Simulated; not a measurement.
## TiS2 (model structure): what the settings do to the optical spectrum

Settings are changed, step by step, from a base run on TiS2 (model structure). The structure is a model built here, which may or may not match a known phase.

Method: DFT, PBE, plane-wave PAW, default files, scalar-relativistic, independent-particle optical response without local fields.

## 1. The structure

The cell holds 6 atoms: 2 Ti and 4 S. Its edges and angles: a = 3.426 Å, b = 3.426 Å, c = 41.213 Å, α = 90.0°, β = 90.0°, γ = 120.0°. A layer of TiS2 put 3.1 Å above a layer of TiS2 on their mean lattice constant, shifted by (0.667, 0.333) and turned by 180 degrees. Vacuum lies along c. The height across the vacuum is the one that the program set for its solve, not the one typed.

## 2. Relaxation

The structure was built or cut out here, so it is relaxed before any spectrum is computed.

This step: DFT, PBE, plane-wave PAW, default files, scalar-relativistic, relaxation.

input.yaml reads:

```yaml
crystal:
  lattice:
    - [3.42574169, 0.0, 0.0]
    - [-1.71287085, 2.96677933, 0.0]
    - [0.0, 0.0, 24.7063289]
  atoms:
    - { symbol: Ti, position: [0.0, 0.0, 0.38060363] }
    - { symbol: Ti, position: [0.66666667, 0.33333333, 0.61953692] }
    - { symbol: S, position: [0.66666667, 0.33333333, 0.43726304] }
    - { symbol: S, position: [0.33333333, 0.66666667, 0.32380367] }
    - { symbol: S, position: [0.0, 0.0, 0.67619633] }
    - { symbol: S, position: [0.33333334, 0.66666666, 0.56273696] }
  periodic: [true, true, false]
kpoints:
  mp_grid: { grid: [9, 9, 1] }
scf:
  occupations: { method: fermi_dirac, width: 0.05 }
hamiltonian:
  xc: pbe
  pseudopotentials: { kind: paw }
  dispersion: d3bj
output:
  forces: true
  stress: true
relax:
  f_tol: 0.02
  max_steps: 50
  cell: {}
```

Run with:

```sh
$ dft run input.yaml --threads 4 --pin off --max-ram 8192MiB --backend cpu --events-out ev --progress --plain --runs-dir out
```

Numbers of over 12 decimals in the logs are rounded to 6 here.

Log:

```text
[...]
- [-1.680353, 2.910457, 0]
    - [0, 0, 41.212658]
  atoms:
    - { symbol: Ti, position: [5.242719815530444e-17, 4.934324569973652e-17, 0.230372] }
    - { symbol: Ti, position: [0.666667, 0.333333, 0.369221] }
    - { symbol: S, position: [0.666667, 0.333333, 0.264999] }
    - { symbol: S, position: [0.333333, 0.666667, 0.195417] }
    - { symbol: S, position: [5.242719815530444e-17, 4.934324569973652e-17, 0.404079] }
    - { symbol: S, position: [0.333333, 0.666667, 0.334448] }
[key lines of the parts left out:]
SCF converged after 7 iterations
Free energy (F): -8617.307078 eV
Fermi energy:    -5.777752 eV
P = ½ c Tr σ = 0.0178 N/m
```

Wall time 13 s (4 threads of Intel Xeon Platinum 8559C (Emerald Rapids), shared host); peak memory 0.79 GiB; 49 s of CPU time.

With the open boundary the program solves in a cell lengthened to 41.2 Å along the normal; volumes below are of that cell.

Step by step:

| step | energy less that of the first step (eV) | largest force component (eV/Å) | volume (Å³) |
| --- | --- | --- | --- |
| 1 | 0.0000 | 0.1070 | 418.86 |
| 2 | -0.0385 | 0.3278 | 402.27 |
| 3 | -0.0507 | 0.0274 | 404.15 |
| 4 | -0.0515 | 0.0263 | 403.75 |
| 5 | -0.0518 | 0.0046 | 403.11 |
| 6* | -0.0515 | 0.0045 | 403.11 |

Relaxation steps marked * repeat the geometry before them on a plane-wave basis chosen anew for their cell, so energy and pressure can jump there.

The run keeps the 6 symmetry operations that it works with, so distortions that break them were not tested.

| cell as run | before | after | change |
| --- | --- | --- | --- |
| a (Å) | 3.426 | 3.361 | -1.9 % |
| b (Å) | 3.426 | 3.361 | -1.9 % |

The atoms that moved most (Å, along periodic axes as changes of fractional coordinates times the final cell, across vacuum about the mean position):

| atom | dx | dy | dz | length |
| --- | --- | --- | --- | --- |
| S6 | 0.000 | 0.000 | -0.120 | 0.120 |
| S3 | 0.000 | 0.000 | 0.118 | 0.118 |
| Ti1 | 0.000 | 0.000 | 0.091 | 0.091 |
| Ti2 | 0.000 | 0.000 | -0.090 | 0.090 |
| S4 | 0.000 | 0.000 | 0.054 | 0.054 |
| S5 | 0.000 | 0.000 | -0.053 | 0.053 |

The relaxed structure:

```xyz
6
Lattice="3.3607 0.0000 0.0000 -1.6804 2.9105 0.0000 0.0000 0.0000 41.2127" Properties=species:S:1:pos:R:3
Ti    0.0000    0.0000    9.4943
Ti    1.6804    0.9702   15.2166
S     1.6804    0.9702   10.9213
S     0.0000    1.9403    8.0537
S     0.0000    0.0000   16.6532
S     0.0000    1.9403   13.7835
```

The relaxation ends with a largest force component of 0.0045 eV/Å.

## 3. Spectrum

With the density converged, the vertical transitions are summed over the zone.

This step: DFT, PBE, plane-wave PAW, default files, scalar-relativistic, independent-particle optical response without local fields.

input.yaml reads:

```yaml
crystal:
  lattice:
    - [3.3607067124, 2.8e-09, 0.0]
    - [-1.6803533587, 2.9104573862, 0.0]
    - [0.0, 0.0, 41.2126579198]
  atoms:
    - { symbol: Ti, position: [0.0, 0.0, 0.2303724956] }
    - { symbol: Ti, position: [0.6666666667, 0.3333333333, 0.3692210637] }
    - { symbol: S, position: [0.6666666667, 0.3333333333, 0.2649985346] }
    - { symbol: S, position: [0.3333333333, 0.6666666667, 0.1954170689] }
    - { symbol: S, position: [0.0, 0.0, 0.4040786219] }
    - { symbol: S, position: [0.3333333333, 0.6666666667, 0.3344484641] }
  periodic: [true, true, false]
kpoints:
  mp_grid: { grid: [12, 12, 1] }
scf:
  occupations: { method: fermi_dirac, width: 0.1 }
hamiltonian:
  xc: pbe
  pseudopotentials: { kind: paw }
output:
  optics:
    e_range: [0, 12]
    de: 0.05
    sigma: 0.1
    drude_damping: 0.05
    nscf_kmesh: { grid: [18, 18, 1] }
    bands: { spectra_wanted_up_to: 12 }
```

Log:

```text
[...]
Crystal: 6 atoms, lattice volume = 403.109 Å³
Basis set: ecut = 420 eV, 7973 PW (Γ)
Bands: 30, of which v1, the nominal top of the filled ones, is band 24 counted from 1 (23 counted from 0)
[...]
k-points: 19 of 144 (time reversal used)
[...]
SCF 1 converged in 11 iterations: F = -8615.317784 eV  dr2 = 5.67e-12
[...]
SCF converged after 11 iterations
Free energy (F): -8615.317784 eV
[...]
Fermi energy:    -5.862286 eV
[...]
(head of the table of spectra)
# intraband_term = drude
# n_periodic_directions = 2
# eps1_interband_at_0(xx yy zz xy xz yz) = 18.047536 18.047536 5.075091 -0.000000 0.000000 0.000000
# eps1_interband_at_0_completed(xx yy zz) = 18.056039 18.056039 5.083947
# k_sum = mesh_cells
# eps2_relative_error = 0.0008
# drude_weight_relative_error = 0.0088
# eps1_interband_at_0_relative_error = 0.0072
# f_sum_interband_n_eff(xx yy zz) = 33.953228 33.953228 34.251932
# f_sum_interband_n_eff_momentum_only(xx yy zz) = 37.001412 37.001412 37.452763
# fermi_ev = -5.857423
# fermi_mp_grid = 18 18 1
# fermi_mp_shift = 0 0 0
# occupation_method = fermi_dirac
# smearing_width_ev = 1e-1
# drude_damping_ev = 5e-2
# drude_plasma_energy_squared_ev2(xx yy zz xy xz yz) = 1.218470 1.218470 0.000000 -0.000000 0.000000 0.000000
# drude_plasma_energy_ev(xx yy zz) = 1.103843 1.103843 0.000000
# f_sum_intraband_n_eff(xx yy zz) = 0.356224 0.356224 0.000000
# f_sum_n_eff(xx yy zz) = 34.309452 34.309452 34.251932 of n_electrons = 48.000000
```

Elapsed: 98 s, on 4 threads; peak memory 2 GiB.

Read-outs, printed or worked out from the files:

| Quantity | Value |
| --- | --- |
| strongest absorbance peak | 1.547 eV |
| peak absorbance | 28.01 % |
| bands summed | 96 |
| spectra valid up to | 19.96 eV |
| program's estimate of the k-sum error in Im epsilon | 0.08 % |
| electrons in the f-sum | 34.31 |

The absorbance of the free sheet, E ∥ x or y has structure finer than the step of the table below, so its rows give means over 0.5 eV, whole bins alone (the curve runs from 0.3 to 12 eV). Peaks (eV: height): 1.55: 28.0, 4.15: 27.2, 5.15: 23.8, 8.25: 15.2, 10.15: 23.9.

Absorbance of the free sheet, E ∥ x or y against photon energy; means over each step:

| photon energy (eV) | absorbance of the free sheet, E ∥ x or y (%) |
| --- | --- |
| 1.0 | 6.96 |
| 1.5 | 22.7 |
| 2.0 | 11.3 |
| 2.5 | 6.45 |
| 3.0 | 10.7 |
| 3.5 | 13.2 |
| 4.0 | 23.9 |
| 4.5 | 21.6 |
| 5.0 | 22.2 |
| 5.5 | 16.2 |
| 6.0 | 14.8 |
| 6.5 | 8.99 |
| 7.0 | 6.88 |
| 7.5 | 4.88 |
| 8.0 | 9.89 |
| 8.5 | 12.2 |
| 9.0 | 15.9 |
| 9.5 | 20.3 |
| 10.0 | 22.9 |
| 10.5 | 22.8 |
| 11.0 | 21.4 |
| 11.5 | 20.5 |

## 4. Sum at the mesh points, 16×16×1

Without k·p interpolation the sum runs over the mesh points alone, as most programs do it; it is cheaper and noisier.

input.yaml, as its differences from that of step 3:

```diff
@@ -26,3 +26,4 @@
     drude_damping: 0.05
-    nscf_kmesh: { grid: [18, 18, 1] }
+    nscf_kmesh: { grid: [16, 16, 1] }
+    kdotp_interpolation: "off"
     bands: { spectra_wanted_up_to: 12 }
```

Log:

```text
[...]
Crystal: 6 atoms, lattice volume = 403.109 Å³
Basis set: ecut = 420 eV, 7973 PW (Γ)
Bands: 30, of which v1, the nominal top of the filled ones, is band 24 counted from 1 (23 counted from 0)
[...]
k-points: 19 of 144 (time reversal used)
[...]
SCF 1 converged in 11 iterations: F = -8615.317784 eV  dr2 = 5.67e-12
[...]
SCF converged after 11 iterations
Free energy (F): -8615.317784 eV
[...]
Fermi energy:    -5.862286 eV
[...]
(head of the table of spectra)
# intraband_term = drude
# n_periodic_directions = 2
[...]
# eps1_interband_at_0_completed(xx yy zz) = 12.373937 12.373937 5.057851
# k_sum = mesh_points (output.optics.kdotp_interpolation: off)
# f_sum_interband_n_eff(xx yy zz) = 33.962353 33.962353 34.257149
# f_sum_interband_n_eff_momentum_only(xx yy zz) = 37.014229 37.014229 37.459706
# fermi_ev = -5.861206
# fermi_mp_grid = 16 16 1
# fermi_mp_shift = 0 0 0
# occupation_method = fermi_dirac
# smearing_width_ev = 1e-1
# intraband_participation_number = 13.137124 of 256 mesh points
# intraband_mesh_spread = 0.874833
# drude_damping_ev = 5e-2
[...]
# drude_plasma_energy_ev(xx yy zz) = 1.011974 1.011974 0.000000
# intraband_mesh_error_estimate(xx yy zz lowest highest) = -0.190197 -0.190197 none -0.190197 -0.190197
# f_sum_intraband_n_eff(xx yy zz) = 0.299396 0.299396 0.000000
# f_sum_n_eff(xx yy zz) = 34.261749 34.261749 34.257149 of n_electrons = 48.000000
```

It took 37 s on 4 threads; peak memory 1.6 GiB; 2.4 min of CPU time.

Numbers from this step:

```
spectra valid up to    : 20.12 eV
electrons in the f-sum : 34.26
```

The sum runs over mesh points 0.13 Å⁻¹ apart with no interpolation, so peaks are partly noise of the mesh, and the Drude plasma energy, a sum over the Fermi surface, isn't converged.

The absorbance of the free sheet has structure finer than the step of the table below, so its rows give means over 0.5 eV, whole bins alone (the curve runs from 0.3 to 12 eV). Peaks (eV: height): base run 1.55: 28.0, 4.15: 27.2, 5.15: 23.8, 8.25: 15.2, 10.15: 23.9; sum at the mesh points, 16×16×1 1.50: 24.5, 4.15: 27.4, 5.05: 23.2, 5.90: 16.7, 8.25: 14.5, 10.55: 24.1, 11.80: 21.4.

The runs together. Table of absorbance of the free sheet by photon energy; means over each step:

| photon energy (eV) | base run (%) | sum at the mesh points, 16×16×1 (%) |
| --- | --- | --- |
| 1.0 | 6.96 | 7.44 |
| 1.5 | 22.7 | 21.5 |
| 2.0 | 11.3 | 13.1 |
| 2.5 | 6.45 | 5.79 |
| 3.0 | 10.7 | 10.8 |
| 3.5 | 13.2 | 13.3 |
| 4.0 | 23.9 | 24.0 |
| 4.5 | 21.6 | 21.6 |
| 5.0 | 22.2 | 21.9 |
| 5.5 | 16.2 | 16.4 |
| 6.0 | 14.8 | 14.8 |
| 6.5 | 8.99 | 8.88 |
| 7.0 | 6.88 | 6.93 |
| 7.5 | 4.88 | 4.66 |
| 8.0 | 9.89 | 10.1 |
| 8.5 | 12.2 | 11.9 |
| 9.0 | 15.9 | 16.2 |
| 9.5 | 20.3 | 20.4 |
| 10.0 | 22.9 | 22.6 |
| 10.5 | 22.8 | 23.1 |
| 11.0 | 21.4 | 21.5 |
| 11.5 | 20.5 | 20.1 |

## 5. What came out

```yaml
strongest_absorbance_peak: 1.55 eV
peak_absorbance: 28.0 %
```

What this shows: In the base run the highest peak of the absorbance, the carriers’ rise at the lowest energies apart, is 28.0 % of normally incident light, at 1.55 eV (E ∥ x, up to 12 eV). In the base run ε includes the program's bounded estimate of what the bands above those summed add. The carriers' damping of 0.05 eV is typed, not computed; it shapes the response at the lowest energies. The run has no spin polarisation; magnetic order or correlation, untested here, could change the spectrum. In the base run the cell is 41.2 Å high, and the in-plane polarisability is (ε − 1) times that height over 4π; a run in another cell uses its own height. Bands touch or overlap by little at this level, so the carriers are few and their weight hangs on smearing, mesh and functional. The Fermi-Dirac width of 0.1 eV acts as an electron temperature of 1200 K in the carriers' term.

[Logs are printed without paths, hosts, clocks, repeated set-up lines and the standing remarks that a program may print on its own settings, such as how far it seeks lower states.]

[Hosts, paths, dates, database ids (printed as entryN), source tags and the programs' standing remarks are cut or masked in the printed files.]
